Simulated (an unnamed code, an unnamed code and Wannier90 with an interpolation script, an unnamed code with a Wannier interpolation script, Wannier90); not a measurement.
Planning a run of the unnamed code on InP (R3m). The input:

```yaml
crystal:
  lattice:
    - [-2.0928981866, -1.2083353331, 3.3622202243]
    - [2.0928981866, -1.2083353331, 3.3622202243]
    - [0.0, 2.4166706612, 3.3622202261]
  atoms:
    - { symbol: In, position: [0.0009455488, 0.0009455488, 0.0009455488] }
    - { symbol: P, position: [0.7490544512, 0.7490544512, 0.7490544512] }
kpoints:
  mp_grid: { grid: [6, 6, 6] }
hamiltonian:
  xc: r2scan
scf:
  occupations: { method: fixed }
gw:
  n_empty_bands: 212
  ecut_chi: 150.0
  qp_bands: [v4, c2]
  screening: { model: contour_deformation }
```

The database entry behind the starting cell differs from later determinations by our own check (0.1 to 0.3 % short, probably kX units), so it need not match the best structure at ambient conditions.

```sh
dft run input.yaml --threads 14 --pin off --max-ram 73728MiB --backend cpu --events-out ev --progress --plain --runs-dir out
```

Q: Estimate wall time and host memory on 14 threads of Arm Neoverse V2, shared host.

It took 4 min; on shared hardware allow 2 min to 7.9 min. Peak host memory was 2.4 GiB. The sizes that set the cost: 1315 plane waves a state, 32 irreducible k points, 221 bands summed, 181 plane waves in the screening and 6 SCF cycles.

The screening grows as filled bands × empty bands × pairs of k points, times the square of the screening basis for the matrix.

[Paths, hosts, dates, memory and timing lines, banners, echoed tables and standing remarks are left out of the program output.]

[Logs are printed without paths, hosts, clocks, repeated set-up lines and the standing remarks that a program may print on its own settings, such as how far it seeks lower states.]

[Runs of the session that timed out or met a known fault of the program may be left out.]

[Hosts, paths, dates, database ids (printed as entryN), source tags and the programs' standing remarks are cut or masked in the printed files.]
